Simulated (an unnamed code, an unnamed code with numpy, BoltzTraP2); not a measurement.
## LiF (Griceite): Seebeck coefficient, 300 K against p-type doping, fitted and tested on a withheld row

System: LiF (Griceite), 1 Li and 1 F in the cell, space group Fm-3m. Cell as run: a = 2.848, b = 2.848, c = 2.848 Å, angles 60.0, 60.0, 60.0°, 2 atoms. From the study “Carriers in LiF (Griceite)”.

Method: DFT LDA, scalar-relativistic, plane waves, PAW (unnamed code). Settings shared by all rows: cutoff 420 eV, Gaussian occupations. Semilocal functionals usually give gaps that are too small, and light masses that are too light along with them. The cell is held at the given size, where this functional leaves a pressure of -6.5 GPa; gaps, masses and elastic constants belong to that cell.

Boltzmann transport in rigid bands with a constant relaxation time, without phonon drag. Mean of the diagonal.

Results; the value marked ? is withheld:

```csv
p-type doping (cm⁻³),"Seebeck coefficient, 300 K (μV/K)"
1.000e17,1046.7
1.000e18,848.3
3.000e18,753.6
1.000e19,649.9
3.000e19,555.3
1.000e20,451.7
3.000e20,357.6
1.000e21,?
```

Fit the rows given and predict the Seebeck coefficient, 300 K at p-type doping = 1.000e21 cm⁻³.

**Law.** For a non-degenerate semiconductor the Seebeck coefficient moves by (k/e) ln 10 = 198 μV/K for each decade of carriers, a straight line in log10 n. Only rows with |S| over 200 μV/K (a picked bound, near the onset of degeneracy) and past any maximum of |S| are used. In symbols, S = c0 + c1 log10 n, with Seebeck coefficient, 300 K in μV/K.

**Fit.** Least squares on 7 rows: the means are 18.9187 for log10 n and 666.157 for the value; the sums about the means are Sxx = 8.63634 and Sxy = -1712.04. So c1 = Sxy/Sxx = -198.236 and c0 = 666.157 − c1 × 18.9187 = 4416.54.

```csv
p-type doping (cm⁻³),log10 n,computed,fit,computed − fit
1.000e17,17,1046.7,1046.53,0.17
1.000e18,18,848.3,848.29,0.01
3.000e18,18.477,753.6,753.73,-0.13
1.000e19,19,649.9,650.06,-0.16
3.000e19,19.477,555.3,555.50,-0.20
1.000e20,20,451.7,451.82,-0.12
3.000e20,20.477,357.6,357.26,0.34
```

The slope is -198 μV/K a decade, 100 % of the non-degenerate 198.

**Prediction.** At p-type doping = 1.000e21 cm⁻³, log10 n = 21, so the law predicts 253.58 μV/K. The computed value is 256.0 μV/K, 2.42 above the prediction (1.0 % of it). The row lies beyond the fitted rows, so this is an extrapolation. The miss is 13 times the rms residual of the fit, 0.19.

Measured cost of this study's runs, whether or not they are used above (unnamed code, LDA, LiF, 2 atoms, cutoff 420 eV), all on 4 threads of Arm Neoverse V2, shared host:

| run | k-mesh | dense mesh | runs | wall time |
| --- | --- | --- | --- | --- |
| SCF | 8×8×8 | – | 1 | 0.69 s |
| SCF | 10×10×10 | – | 1 | 0.29 s |
| SCF, dense-mesh levels and bands, from a saved state | 10×10×10 | 24×24×24 | 1 | 0.86 s |
| SCF and states at listed k-points, from a saved state | 10×10×10 | – | 3 | 0.31 to 0.42 s each |

[Launcher and loader lines and one remark on files are left out of these logs.]

[Logs are printed without paths, hosts, clocks, repeated set-up lines and the standing remarks that a program may print on its own settings, such as how far it seeks lower states.]

[Hosts, paths, dates, database ids (printed as entryN), source tags and the programs' standing remarks are cut or masked in the printed files.]
